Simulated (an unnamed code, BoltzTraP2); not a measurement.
**ZnGeP2: deformation potentials from strained cells**

Wanted: volume and shear deformation potentials of ZnGeP2, with elastic constants from the same runs. The cell was relaxed beforehand at this level; its volume lies 6.1 % under that of the starting entry.

Calculated with the unnamed code; DFT LDA, scalar-relativistic, plane waves, PAW.

### 1. The starting structure

It takes space group P-4m2 (No. 115, tetragonal). The conventional cell has a = 3.769 Å, b = 3.769 Å, c = 5.395 Å, α = 90.00°, β = 90.00°, γ = 90.00°. Nearest to Zn lie 4 P at 2.30 Å. Ge has 4 P at 2.34 Å nearest. Nearest to P lie 2 Zn at 2.30 Å and 2 Ge at 2.34 Å. Farther neighbours are not listed.

As a file:

```cif
data_structure
_symmetry_space_group_name_H-M 'P-4m2'
_symmetry_Int_Tables_number 115
_cell_length_a 3.7693
_cell_length_b 3.7693
_cell_length_c 5.3947
_cell_angle_alpha 90.000
_cell_angle_beta 90.000
_cell_angle_gamma 90.000
_cell_volume 76.65
loop_
_atom_site_label
_atom_site_type_symbol
_atom_site_symmetry_multiplicity
_atom_site_Wyckoff_symbol
_atom_site_fract_x
_atom_site_fract_y
_atom_site_fract_z
_atom_site_occupancy
Zn1 Zn 1 a 0.00000 0.00000 0.00000 1
Ge1 Ge 1 c 0.50000 0.50000 0.50000 1
P1 P 2 g 0.00000 0.50000 0.24368 1
```

### 2. Tighter thresholds

The runs that follow take small differences, which need a base closer to rest than an ordinary relaxation gives.

input.yaml

```yaml
crystal:
  lattice:
    - [3.7693396932, 0.0, 0.0]
    - [0.0, 3.7693396932, 0.0]
    - [0.0, 0.0, 5.3947004286]
  atoms:
    - { symbol: Zn, position: [0.0, 0.0, 0.0] }
    - { symbol: Ge, position: [0.5, 0.5, 0.5] }
    - { symbol: P, position: [0.0, 0.5, 0.2436769429] }
    - { symbol: P, position: [0.5, 0.0, 0.7563230571] }
kpoints:
  mp_grid: { grid: [10, 10, 8] }
hamiltonian:
  xc: lda
scf:
  occupations: { method: gaussian, width: 0.01 }
output:
  forces: true
  stress: true
  eigenvalues: true
  write_density: true
  write_potential: true
  elf: true
  volumetric_format: npy
relax:
  adjacent_minimum: "off"
  f_tol: 0.001
  max_steps: 60
  cell: { stress_tol: 0.01 }
```

Started as:

```console
$ dft run input.yaml --threads 2 --pin off --max-ram 5120MiB --backend cpu --events-out ev --progress --plain --runs-dir out
```

Numbers of over 12 decimals in the logs are rounded to 6 here.

The log of the run:

```text
Engine: dft, aarch64-unknown-linux-gnu
Pseudopotentials: kind: paw
Pseudopotential: Zn, paw, valence charge 12, recommended cutoff 420 eV (normal), Zn.paw
Pseudopotential: Ge, paw, valence charge 14, recommended cutoff 420 eV (normal), Ge.paw
Pseudopotential: P, paw, valence charge 5, recommended cutoff 420 eV (normal), P.paw
Functional definition: SPW92
  exchange = slater_x
[...]
F+E_penalty+E_count = -8914.66651805 eV   max|allowed force component| = 8.924e-4 eV/Å   (the final SCF, on the basis selected at the relaxed cell)
  cell:  # Å, volume = 76.6352 Å³
    - [3.769228, 0, 0]
    - [0, 3.769228, 0.0]
    - [0, 0.0, 5.394152]
  atoms:
    - { symbol: Zn, position: [0, 0, 0] }
    - { symbol: Ge, position: [0.5, 0.5, 0.500000] }
    - { symbol: P, position: [0, 0.5, 0.243663] }
    - { symbol: P, position: [0.5, 0, 0.756337] }
[key lines of the parts left out:]
SCF converged after 6 iterations
Free energy (F): -8914.666518 eV
Fermi energy:    7.893308 eV
P = ⅓ Tr σ = -0.0084 GPa (-0.084 kbar)
```

Elapsed: 35 s, on 2 threads of Arm Neoverse V1, shared host; peak memory 0.45 GiB.

Little changed from the start: no atom moved by 0.005 Å and no cell edge by 0.1 %.

Numbers from this step:

| Item | Value |
| --- | --- |
| free energy | -8914.6665 eV |
| pressure | -0.008393 GPa |
| energy per atom | -2228.6666 eV |
| volume per atom | 19.16 Å³ |
| VBM k | 0, 0, 0 |
| CBM k | 0, -0.5, -0.5 |
| gap on the ground-state mesh | 0.1141 eV |
| direct gap on the ground-state mesh | 0.3038 eV |

### 3. Effective masses

Central differences along 13 directions give the curvature at each extremum. Two step lengths are used, which the caption names.

input.yaml

```yaml
crystal:
  lattice:
    - [3.7692282571, 0.0, 0.0]
    - [0.0, 3.7692282571, 0.0]
    - [0.0, 0.0, 5.3941519332]
  atoms:
    - { symbol: Zn, position: [0.0, 0.0, 0.0] }
    - { symbol: Ge, position: [0.5, 0.5, 0.5] }
    - { symbol: P, position: [0.0, 0.5, 0.2436626306] }
    - { symbol: P, position: [0.5, 0.0, 0.7563373694] }
kpoints:
  mp_grid: { grid: [10, 10, 8] }
hamiltonian:
  xc: lda
scf:
  occupations: { method: gaussian, width: 0.01 }
  n_extra_bands: 10
output:
  eigenvalues: true
  eigenstates:
    kpoints:
      - [0.0, -0.5, -0.5]
      - [0.00479913, -0.5, -0.5]
      - [0.0, -0.49520087, -0.5]
      - [0.0, -0.5, -0.493131952]
      - [0.003393498, -0.496606502, -0.5]
      - [0.003393498, -0.503393498, -0.5]
      - [0.003393498, -0.5, -0.495143557]
      - [0.003393498, -0.5, -0.504856443]
      [... 257 more points cut here ...]
checkpoint:
  read: start.run
  write: ck
  compress: false
  write_wavefunctions: false
  write_every: 100000
```

The log of the run:

```text
[...]
Crystal: 4 atoms, lattice volume = 76.635 Å³
Basis set: ecut = 420 eV, 1475 PW (Γ)
Bands: 28, of which v1, the nominal top of the filled ones, is band 18 counted from 1 (17 counted from 0)
Symmetry: 8 space group operations
[...]
k-points: 105 of 800 (time reversal used)
[...]
--- Band table (eV; the first three rows and the last of 105) ---
  k-point 0: bands = [... 14 lower, 4.3626, 7.6292, 7.8362, 7.8362, 8.1401, 8.6016, 10.5667, 11.0194, ... 6 higher]
  k-point 1: bands = [... 14 lower, 4.4244, 6.9576, 7.6099, 7.6099, 8.4490, 8.7397, 10.8815, 11.3218, ... 6 higher]
  k-point 2: bands = [... 14 lower, 4.5957, 5.9587, 7.1240, 7.1240, 8.5659, 9.0647, 11.2214, 11.5932, ... 6 higher]
  k-point 104: bands = [... 14 lower, 3.1524, 3.7404, 3.7404, 4.3187, 11.0565, 11.8313, 11.8313, 12.7786, ... 6 higher]
[key lines of the parts left out:]
SCF converged after 3 iterations
Free energy (F): -8914.666518 eV
Fermi energy:    7.893310 eV
```

Wall time 35 s (2 threads); peak memory 0.52 GiB; 70 s of CPU time.

Numbers from this step:

| Property | Result |
| --- | --- |
| gap | 0.1141 eV |
| least direct gap at the extrema | 0.3038 eV |

Principal masses from central differences at 0.008 and 0.03 1/Å; none where several bands meet, where no mass tensor could be fitted or where the gap at the point is too small for a parabola. Band extrema:

| band | point | k1 | k2 | k3 | valleys in the zone | degeneracy | E - E_VBM (eV) | direct gap there (eV) | m1 (m_e) | m2 (m_e) | m3 (m_e) | DOS mass of one valley (m_e) | conductivity mass (m_e) | non-parabolicity (1/eV) |
| --- | --- | --- | --- | --- | --- | --- | --- | --- | --- | --- | --- | --- | --- | --- |
| conduction | R | 0 | -0.5 | -0.5 | 2 | 1 | 0.1141 | 0.683 | 0.111 | 0.18 | 0.205 | 0.16 | 0.154 | 0.58 |
| conduction | Γ | 0 | 0 | 0 | 1 | 1 | 0.3038 | 0.3038 | 0.0662 | 0.0662 | 0.0847 | 0.0719 | 0.0714 | 3.4 |
| conduction | M | -0.5 | -0.5 | 0 | 1 | 1 | 0.5766 | 2.854 | 0.296 | 1.12 | 1.12 | 0.717 | 0.58 | - |
| valence | Γ | 0 | 0 | 0 | 1 | 2 | 0 | 0.3038 | - | - | - | - | - | - |
| valence | R | 0 | -0.5 | -0.5 | 2 | 1 | -0.5689 | 0.683 | 0.152 | 0.997 | 3.61 | 0.819 | 0.382 | - |

The refined gap is 0.114 eV, within a few meV of the value on the ground-state mesh.

### 4. Strained cell: uniform, +0.5 %

Uniform scaling of the cell gives the volume potentials and the stiffness against it.

The cell differs from the one that the last finished run ended in (a 3.769 → 3.788 Å, b 3.769 → 3.788 Å, c 5.394 → 5.421 Å).

input.yaml

```yaml
crystal:
  lattice:
    - [3.7880743984, 0.0, 0.0]
    - [0.0, 3.7880743984, 0.0]
    - [0.0, 0.0, 5.4211226928]
  atoms:
    - { symbol: Zn, position: [0.0, 0.0, 0.0] }
    - { symbol: Ge, position: [0.5, 0.5, 0.5] }
    - { symbol: P, position: [0.0, 0.5, 0.2436626306] }
    - { symbol: P, position: [0.5, 0.0, 0.7563373694] }
kpoints:
  mp_grid: { grid: [8, 8, 6] }
hamiltonian:
  xc: lda
scf:
  occupations: { method: gaussian, width: 0.01 }
  n_extra_bands: 8
output:
  forces: true
  stress: true
  eigenvalues: true
  eigenstates:
    kpoints:
      - [0.0, 0.5, 0.5]
      - [0.5, 0.0, 0.5]
      - [0.0, 0.0, 0.0]
      - [0.5, 0.5, 0.0]
      - [0.0, 0.0, 0.0]
  write_potential: true
  volumetric_format: npy
relax:
  adjacent_minimum: "off"
  f_tol: 0.002
  max_steps: 30
```

The log of the run:

```text
[...]
k-point 59: bands = [... 14 lower, 3.0165, 3.6137, 3.6137, 4.1902, 10.8020, 11.6215, 11.6215, 12.5820, ... 4 higher]
--- Relaxed structure (3 steps of the walk, 3 accepted, 0 SCFs on fresh bases) ---
  F+E_penalty+E_count = -8914.65972086 eV   max|allowed force component| = 1.002e-5 eV/Å
  atoms:
    - { symbol: Zn, position: [0, 0, 0] }
    - { symbol: Ge, position: [0.500000, 0.500000, 0.5] }
    - { symbol: P, position: [0, 0.500000, 0.243806] }
    - { symbol: P, position: [0.500000, 0, 0.756194] }
[key lines of the parts left out:]
SCF converged after 4 iterations
Free energy (F): -8914.659721 eV
Fermi energy:    7.670907 eV
P = ⅓ Tr σ = -1.3030 GPa (-13.030 kbar)
```

Run time: 20 s. Hardware: 2 threads; peak memory 0.4 GiB; 40 s of CPU time.

No atom moved by 0.005 Å in the relaxation.

From the run's Fermi level; bands 1 to 18 are filled. Levels at the listed points:

| k1 | k2 | k3 | band 16 (eV) | band 17 (eV) | band 18 (eV) | band 19 (eV) | band 20 (eV) | band 21 (eV) |
| --- | --- | --- | --- | --- | --- | --- | --- | --- |
| 0 | 0.5 | 0.5 | -1.931 | -1.108 | -0.591 | 0.0371 | 2.289 | 3.468 |
| 0.5 | 0 | 0.5 | -1.931 | -1.108 | -0.591 | 0.0371 | 2.289 | 3.468 |
| 0 | 0 | 0 | -0.2471 | -0.0371 | -0.0371 | 0.2217 | 0.7519 | 2.649 |
| 0.5 | 0.5 | 0 | -3.219 | -3.219 | -2.266 | 0.555 | 1.054 | 1.054 |
| 0 | 0 | 0 | -0.2471 | -0.0371 | -0.0371 | 0.2217 | 0.7519 | 2.649 |

The pressure is -1.30 GPa.

### 5. Strained cell: uniform, -0.5 %

The opposite sign, so that central differences cancel the even orders.

The cell differs from the one that the last finished run ended in (a 3.788 → 3.750 Å, b 3.788 → 3.750 Å, c 5.421 → 5.367 Å).

Changes to input.yaml since step 4:

```diff
@@ -2,5 +2,5 @@
   lattice:
-    - [3.7880743984, 0.0, 0.0]
-    - [0.0, 3.7880743984, 0.0]
-    - [0.0, 0.0, 5.4211226928]
+    - [3.7503821158, 0.0, 0.0]
+    - [0.0, 3.7503821158, 0.0]
+    - [0.0, 0.0, 5.3671811735]
   atoms:
```

The log of the run:

```text
[...]
Crystal: 4 atoms, lattice volume = 75.491 Å³
Basis set: ecut = 420 eV, 1473 PW (Γ)
Bands: 26, of which v1, the nominal top of the filled ones, is band 18 counted from 1 (17 counted from 0)
Symmetry: 8 space group operations
[...]
k-points: 60 of 384 (time reversal used)
[...]
k-point 59: bands = [... 14 lower, 3.2920, 3.8698, 3.8698, 4.4502, 11.3167, 12.0450, 12.0450, 12.9790, ... 4 higher]
--- Relaxed structure (3 steps of the walk, 3 accepted, 0 SCFs on fresh bases) ---
  F+E_penalty+E_count = -8914.65976691 eV   max|allowed force component| = 2.421e-7 eV/Å
  atoms:
    - { symbol: Zn, position: [0, 0, 0] }
    - { symbol: Ge, position: [0.500000, 0.500000, 0.5] }
    - { symbol: P, position: [0, 0.500000, 0.243540] }
    - { symbol: P, position: [0.500000, 0, 0.756460] }
[key lines of the parts left out:]
SCF converged after 4 iterations
Free energy (F): -8914.659767 eV
Fermi energy:    8.121290 eV
P = ⅓ Tr σ = 1.3731 GPa (13.731 kbar)
```

Run time: 20 s. Hardware: 2 threads; peak memory 0.39 GiB.

No atom moved by 0.005 Å in the relaxation.

From the run's Fermi level; bands 1 to 18 are filled. Levels at the listed points:

| k1 | k2 | k3 | band 16 (eV) | band 17 (eV) | band 18 (eV) | band 19 (eV) | band 20 (eV) | band 21 (eV) |
| --- | --- | --- | --- | --- | --- | --- | --- | --- |
| 0 | 0.5 | 0.5 | -2.027 | -1.185 | -0.6614 | 0.0773 | 2.319 | 3.433 |
| 0.5 | 0 | 0.5 | -2.027 | -1.185 | -0.6614 | 0.0773 | 2.319 | 3.433 |
| 0 | 0 | 0 | -0.2825 | -0.0773 | -0.0773 | 0.2674 | 0.6624 | 2.7 |
| 0.5 | 0.5 | 0 | -3.365 | -3.365 | -2.406 | 0.4825 | 0.9475 | 0.9475 |
| 0 | 0 | 0 | -0.2825 | -0.0773 | -0.0773 | 0.2674 | 0.6624 | 2.7 |

The pressure is 1.37 GPa.

### 6. Strained cell: along x, +0.5 %

A stretch along x gives the potentials and stresses for that axis.

The cell differs from the one that the last finished run ended in (a 3.750 → 3.788 Å, b 3.750 → 3.769 Å, c 5.367 → 5.394 Å).

Changes to input.yaml since step 5:

```diff
@@ -2,5 +2,5 @@
   lattice:
-    - [3.7503821158, 0.0, 0.0]
-    - [0.0, 3.7503821158, 0.0]
-    - [0.0, 0.0, 5.3671811735]
+    - [3.7880743984, 0.0, 0.0]
+    - [0.0, 3.7692282571, 0.0]
+    - [0.0, 0.0, 5.3941519332]
   atoms:
```

The log of the run:

```text
[...]
Crystal: 4 atoms, lattice volume = 77.018 Å³
Basis set: ecut = 420 eV, 1487 PW (Γ)
Bands: 26, of which v1, the nominal top of the filled ones, is band 18 counted from 1 (17 counted from 0)
Symmetry: 4 space group operations
[...]
k-points: 100 of 384 (time reversal used)
[...]
--- Relaxed structure (4 steps of the walk, 4 accepted, 0 SCFs on fresh bases) ---
  F+E_penalty+E_count = -8914.66351950 eV   max|allowed force component| = 2.787e-4 eV/Å
  atoms:
    - { symbol: Zn, position: [0.0, 0, -0.000561694] }
    - { symbol: Ge, position: [0.5, 0.500000, 0.499780] }
    - { symbol: P, position: [0.0, 0.500000, 0.243997] }
    - { symbol: P, position: [0.5, 0, 0.756784] }
[key lines of the parts left out:]
SCF converged after 4 iterations
Free energy (F): -8914.663520 eV
Fermi energy:    7.810518 eV
P = ⅓ Tr σ = -0.4508 GPa (-4.508 kbar)
```

Run time: 43 s. Hardware: 2 threads; peak memory 0.45 GiB.

Hardly anything moved in the relaxation; the energy changed by under 0.2 meV an atom.

From the run's Fermi level; bands 1 to 18 are filled. Levels at the listed points:

| k1 | k2 | k3 | band 16 (eV) | band 17 (eV) | band 18 (eV) | band 19 (eV) | band 20 (eV) | band 21 (eV) |
| --- | --- | --- | --- | --- | --- | --- | --- | --- |
| 0 | 0.5 | 0.5 | -1.943 | -1.119 | -0.6412 | 0.0233 | 2.305 | 3.442 |
| 0.5 | 0 | 0.5 | -1.947 | -1.107 | -0.5902 | 0.0836 | 2.334 | 3.474 |
| 0 | 0 | 0 | -0.2391 | -0.0693 | -0.0233 | 0.2343 | 0.7233 | 2.668 |
| 0.5 | 0.5 | 0 | -3.264 | -3.245 | -2.295 | 0.5435 | 1.032 | 1.035 |
| 0 | 0 | 0 | -0.2391 | -0.0693 | -0.0233 | 0.2343 | 0.7233 | 2.668 |

### 7. Strained cell: along x, -0.5 %

The opposite sign, so that central differences cancel the even orders.

The cell differs from the one that the last finished run ended in (a 3.788 → 3.750 Å).

Changes to input.yaml since step 6:

```diff
@@ -2,3 +2,3 @@
   lattice:
-    - [3.7880743984, 0.0, 0.0]
+    - [3.7503821158, 0.0, 0.0]
     - [0.0, 3.7692282571, 0.0]
```

The log of the run:

```text
[...]
Crystal: 4 atoms, lattice volume = 76.252 Å³
Basis set: ecut = 420 eV, 1475 PW (Γ)
Bands: 26, of which v1, the nominal top of the filled ones, is band 18 counted from 1 (17 counted from 0)
Symmetry: 4 space group operations
[...]
k-points: 100 of 384 (time reversal used)
[...]
--- Relaxed structure (4 steps of the walk, 4 accepted, 0 SCFs on fresh bases) ---
  F+E_penalty+E_count = -8914.66351078 eV   max|allowed force component| = 6.455e-4 eV/Å
  atoms:
    - { symbol: Zn, position: [0.0, 0.0, 0.000573736] }
    - { symbol: Ge, position: [0.500000, 0.500000, 0.500229] }
    - { symbol: P, position: [0.0, 0.500000, 0.243340] }
    - { symbol: P, position: [0.500000, 0.0, 0.755857] }
[key lines of the parts left out:]
SCF converged after 4 iterations
Free energy (F): -8914.663511 eV
Fermi energy:    7.970799 eV
P = ⅓ Tr σ = 0.4353 GPa (4.353 kbar)
```

The job ended after 43 s (2 threads; peak memory 0.45 GiB; 85 s of CPU time).

Hardly anything moved in the relaxation; the energy changed by under 0.2 meV an atom.

From the run's Fermi level; bands 1 to 18 are filled. Levels at the listed points:

| k1 | k2 | k3 | band 16 (eV) | band 17 (eV) | band 18 (eV) | band 19 (eV) | band 20 (eV) | band 21 (eV) |
| --- | --- | --- | --- | --- | --- | --- | --- | --- |
| 0 | 0.5 | 0.5 | -2.008 | -1.167 | -0.6025 | 0.0977 | 2.31 | 3.459 |
| 0.5 | 0 | 0.5 | -2.003 | -1.179 | -0.6546 | 0.0367 | 2.282 | 3.437 |
| 0 | 0 | 0 | -0.2835 | -0.0844 | -0.0367 | 0.2581 | 0.7063 | 2.682 |
| 0.5 | 0.5 | 0 | -3.331 | -3.311 | -2.368 | 0.5025 | 0.9749 | 0.978 |
| 0 | 0 | 0 | -0.2835 | -0.0844 | -0.0367 | 0.2581 | 0.7063 | 2.682 |

### 8. Strained cell: along z, +0.5 %

A stretch along z gives the potentials and stresses for that axis.

The cell differs from the one that the last finished run ended in (a 3.750 → 3.769 Å, c 5.394 → 5.421 Å).

Changes to input.yaml since step 7:

```diff
@@ -2,5 +2,5 @@
   lattice:
-    - [3.7503821158, 0.0, 0.0]
+    - [3.7692282571, 0.0, 0.0]
     - [0.0, 3.7692282571, 0.0]
-    - [0.0, 0.0, 5.3941519332]
+    - [0.0, 0.0, 5.4211226928]
   atoms:
```

The log of the run:

```text
[...]
Crystal: 4 atoms, lattice volume = 77.018 Å³
Basis set: ecut = 420 eV, 1475 PW (Γ)
Bands: 26, of which v1, the nominal top of the filled ones, is band 18 counted from 1 (17 counted from 0)
Symmetry: 8 space group operations
[...]
k-points: 60 of 384 (time reversal used)
[...]
--- Relaxed structure (3 steps of the walk, 3 accepted, 0 SCFs on fresh bases) ---
  F+E_penalty+E_count = -8914.66361285 eV   max|allowed force component| = 7.446e-6 eV/Å
  atoms:
    - { symbol: Zn, position: [0, 0.0, 0] }
    - { symbol: Ge, position: [0.500000, 0.500000, 0.500000] }
    - { symbol: P, position: [0, 0.500000, 0.243947] }
    - { symbol: P, position: [0.500000, 0.0, 0.756053] }
[key lines of the parts left out:]
SCF converged after 4 iterations
Free energy (F): -8914.663613 eV
Fermi energy:    7.828734 eV
P = ⅓ Tr σ = -0.4591 GPa (-4.591 kbar)
```

The job ended after 20 s (2 threads; peak memory 0.39 GiB).

From the run's Fermi level; bands 1 to 18 are filled. Levels at the listed points:

| k1 | k2 | k3 | band 16 (eV) | band 17 (eV) | band 18 (eV) | band 19 (eV) | band 20 (eV) | band 21 (eV) |
| --- | --- | --- | --- | --- | --- | --- | --- | --- |
| 0 | 0.5 | 0.5 | -1.99 | -1.168 | -0.603 | 0.0506 | 2.266 | 3.458 |
| 0.5 | 0 | 0.5 | -1.99 | -1.168 | -0.603 | 0.0506 | 2.266 | 3.458 |
| 0 | 0 | 0 | -0.2907 | -0.0506 | -0.0506 | 0.2475 | 0.7352 | 2.663 |
| 0.5 | 0.5 | 0 | -3.284 | -3.284 | -2.337 | 0.5155 | 0.9986 | 0.9986 |
| 0 | 0 | 0 | -0.2907 | -0.0506 | -0.0506 | 0.2475 | 0.7352 | 2.663 |

[end of part 1 of 2]

[Launcher and loader lines and one remark on files are left out of these logs.]

[Logs are printed without paths, hosts, clocks, repeated set-up lines and the standing remarks that a program may print on its own settings, such as how far it seeks lower states.]

[Hosts, paths, dates, database ids (printed as entryN), source tags and the programs' standing remarks are cut or masked in the printed files.]
